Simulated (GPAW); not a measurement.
## A GW run on PdS2 in GPAW, with inputs changed

What do changed inputs do to GW on PdS2?

Program: GPAW 26.7.0. Level of theory: LDA and many-body steps on it, plane waves. Results are calculated unless marked as measured.

### Step 1. Set-up

The cell holds 6 atoms: 2 Pd and 4 S. Its edges and angles: a = 5.460 Å, b = 5.541 Å, c = 12.100 Å, α = 90.0°, β = 90.0°, γ = 90.0°. It derives from PdS2. Vacuum lies along c.

Coordinates:

```xyz
6
Lattice="5.4600 0.0000 0.0000 0.0000 5.5410 0.0000 0.0000 0.0000 12.1000" Properties=species:S:1:pos:R:3
Pd    2.7300    0.0000    6.0500
Pd    0.0000    2.7705    6.0500
S     0.5842    0.6206    5.4852
S     3.3142    2.1499    6.6148
S     4.8758    4.9204    6.6148
S     2.1458    3.3911    5.4852
```

### Step 2. Base

This step: GPAW 26.7.0; G0W0 on LDA, plane waves, PAW.

G0W0 replaces the xc potential by the self-energy, built once from these orbitals. Only a window of levels is corrected, while the sums run over the empty bands that the input names.

run.py reads:

```python
import json
import numpy as np
from gpaw.mpi import world
from gpaw.response.g0w0 import G0W0

gw = G0W0('full.gpw',
    filename='gw',
    kpts=[0, 4, 9],
    bands=(26, 30),
    ecut=18,
    nbands=63,
    truncation='2D',
    integrate_gamma='sphere',
    q0_correction=True,
    frequencies={'type': 'nonlinear', 'domega0': 0.15, 'omega2': 15.0},
    eta=0.1,
    nblocksmax=True)
gw.calculate()
res = {mode: {k: v for k, v in r.items() if k != 'sigma_eskwn'}
       for mode, r in gw.all_results.items()}

if world.rank == 0:
    with open('result.json', 'w') as f:
        json.dump(res, f, default=lambda x: x.tolist())
```

Command:

```sh
$ mpirun -n 4 gpaw python run.py
```

Numbers of over 12 decimals in the logs are rounded to 6 here.

The log of the run:

```text
Using integrator: PointIntegrator
NonLinearFrequencyDescriptor(from 0.000 to 64.950 eV, 156 points)
Nonperiodic BCs:  [False False  True]
Using integrator: PointIntegrator
NonLinearFrequencyDescriptor(from 0.000 to 64.950 eV, 156 points)
Nonperiodic BCs:  [False False  True]
Applying analytical 2D correction to W:
    Evaluating Gamma point contribution to W on a 19x19x1 grid
  ___  _ _ _
 |   || | | |
 | | || | | |
 |__ ||_____|
 |___|

BZ k-points: Symmetries present (total): 2

  [... matrices ...]
16 k-points: 4 x 4 x 1 Monkhorst-Pack grid + [1/8,1/8,0.000000]
10 k-points in the irreducible part of the Brillouin zone
       k-points in crystal coordinates                weights
   0:     0.00000000    0.00000000    0.00000000          1/16
   1:     0.00000000    0.25000000    0.00000000          2/16
   2:     0.00000000    0.50000000    0.00000000          1/16
   3:     0.25000000   -0.25000000    0.00000000          2/16
   4:     0.25000000    0.00000000    0.00000000          2/16
   5:     0.25000000    0.25000000    0.00000000          2/16
   6:     0.25000000    0.50000000    0.00000000          2/16
   7:     0.50000000    0.00000000    0.00000000          1/16
   8:     0.50000000    0.25000000    0.00000000          2/16
   9:     0.50000000    0.50000000    0.00000000          1/16

Distributing spins, k-points and bands (1 x 3 x 4) over 1 process
Number of blocks: 4

Quasi particle states:
k-points (IBZ indices): [0, 4, 9]
Band range: (26, 30)
  [... matrices ...]
Computational parameters:
Plane wave cut-off: 18 eV
Number of bands: 63
Coulomb cutoff: 2D
Broadening: 0.1 eV

fxc modes: GW
Kernel: RPA
Using full-frequency real axis integration
Summing all q:

Calculating screened Coulomb potential
2D Coulomb truncation
NonLinearFrequencyDescriptor(from 0.000 to 64.950 eV, 156 points)
Removing empty qpoint cache files...

Calculating chi0 body with:
    Ground state adapter containing:
    Number of spins: 1
    Number of kpoints: 16
    Number of irreducible kpoints: 10
    Number of completely occupied states: 28
    Number of partially occupied states: 28
    Occupied states memory: 19.3798828125 M / cpu

    Linear response parametrization:
    q_c: [0.0, 0.0, 0.0]
    Number of frequency points: 156
    Planewave cutoff: 18.0
    Number of bands: 63
    Number of planewaves: 57
    Broadening (eta): 0.1
    comm.size: 4
    kncomm.size: 1
    blockcomm.size: 4

    Memory estimate of potentially large arrays:
        chi0_wGG: 1.933456 M / cpu
Integrating chi0 body.

Symmetries of q_c:
    Direct symmetries (Uq -> q): 2
    Indirect symmetries (TUq -> q): 0
In total 2 allowed symmetries.

  [... matrices ...]
10 groups of equivalent kpoints. 37.5% reduction.

Integral kind: spectral function
Integrating chi0 head and wings.

Symmetries of q_c:
    Direct symmetries (Uq -> q): 2
    Indirect symmetries (TUq -> q): 0
In total 2 allowed symmetries.

  [... matrices ...]
10 groups of equivalent kpoints. 37.5% reduction.

Integral kind: spectral function wings

Calculating chi0 body with:
    Ground state adapter containing:
    Number of spins: 1
    Number of kpoints: 16
    Number of irreducible kpoints: 10
    Number of completely occupied states: 28
    Number of partially occupied states: 28
    Occupied states memory: 19.3798828125 M / cpu

[... the further q-points ...]

Results:
f:      Occupation numbers
eps:     KS-eigenvalues [eV]
vxc:     KS vxc [eV]
exx:     Exact exchange [eV]
sigma:   Self-energies [eV]
dsigma:  Self-energy derivatives
Z:       Renormalization factors
qp:      QP-energies [eV]

k-point 0 (0): (0.000, 0.000, 0.000)                GW
band       f     eps     vxc     exx   sigma  dsigma       Z      qp
                                                                   GW
  26   1.000  -2.992 -23.622 -27.150   3.383  -0.434   0.697  -3.092
  27   1.000  -2.054 -20.395 -23.572   3.103  -0.410   0.709  -2.106
  28   0.000  -0.131 -22.781 -19.062  -1.507  -0.437   0.696   1.409
  29   0.000   0.475 -14.936  -9.644  -2.483  -0.407   0.711   2.471

k-point 1 (4): (0.250, 0.000, 0.000)                GW
band       f     eps     vxc     exx   sigma  dsigma       Z      qp
                                                                   GW
  26   1.000  -3.014 -21.930 -25.392   3.376  -0.440   0.695  -3.074
  27   1.000  -2.123 -19.353 -22.238   2.924  -0.406   0.711  -2.095
[...]
k-point 2 (9): (0.500, 0.500, 0.000)                GW
band       f     eps     vxc     exx   sigma  dsigma       Z      qp
                                                                   GW
[...]
27   1.000  -3.045 -15.359 -17.688   2.593  -0.437   0.696  -2.861
  28   0.000  -1.241 -23.822 -20.498  -0.992  -0.365   0.733   0.467
  29   0.000  -1.241 -23.822 -20.498  -0.994  -0.365   0.733   0.466
```

Elapsed: 100 s, on 4 MPI ranks of Arm Neoverse N1, shared host; peak memory 2.3 GiB; 6.6 min of CPU time.

This step gave:

* G0W0 gap on the points computed: 2.561 eV
* least direct G0W0 gap on the computed points: 3.268 eV
* Z at the valence top: 0.7114
* Z at the conduction bottom: 0.7327
* starting gap on the mesh: 0.8128 eV
* k of the valence top: 0.25, 0, 0
* k of the conduction bottom: 0.5, 0.5, 0

The gap on the mesh goes from 0.81 eV to 2.56 eV, a correction of +1.75 eV.

### Step 3. Response cutoff of 2 eV

Changes to run.py since step 2:

```diff
@@ -9,4 +9,4 @@
     bands=(26, 30),
-    ecut=18,
-    nbands=63,
+    ecut=2,
+    nbands=48,
     truncation='2D',
```

Command:

```sh
$ mpirun -n 4 gpaw python run.py
```

The log of the run:

```text

--- the script ended with ---
AssertionError
```

It took 14 s on 4 MPI ranks; peak memory 1.4 GiB.

The run stopped with an error after 14 s.

The fault put into this input: response cutoff of 2 eV.

### Step 4. Side by side

Times are wall times on 4 MPI ranks of Arm Neoverse N1, shared host, good to a factor of about two.

```csv
run,mesh,bands,screening cutoff (eV),DFT gap (eV),gap on the mesh (eV),direct (eV),time
base,4×4×1,63,18,0.813,2.561,3.268,100 s
```

### Step 5. Outcome

```
base         : 2.561 eV
known limits : not at the basis limit; no spin polarisation; d states lean on the start; no spin-orbit coupling
```

In words: Bands and cutoff are finite, so the gap is not at the basis limit. The miss can reach some tenths of an eV and take either sign; the mesh is an error of its own. These stock PAW sets were not made for GW. In the G0W0 run levels were corrected at 3 k points alone, so a gap called «on the mesh» is the least over those, and an edge elsewhere would be missed. Mesh or cutoff lie under what a gap needs, so these runs test behaviour and cost; their gaps are not to be quoted. The runs have no spin polarisation. For a closed low-spin shell that is the natural state; where a d or f shell is open it is a constraint, and the gap is then not the crystal's own. With d states at the gap, one-shot GW leans hard on its start. The many-body steps are scalar-relativistic: spin-orbit coupling is not in them.

[Paths, hosts, dates, memory and timing lines, banners, echoed tables and standing remarks are left out of the program output.]

[Logs are printed without paths, hosts, clocks, repeated set-up lines and the standing remarks that a program may print on its own settings, such as how far it seeks lower states.]

[Runs of the session that timed out or met a known fault of the program may be left out.]

[Hosts, paths, dates, database ids (printed as entryN), source tags and the programs' standing remarks are cut or masked in the printed files.]
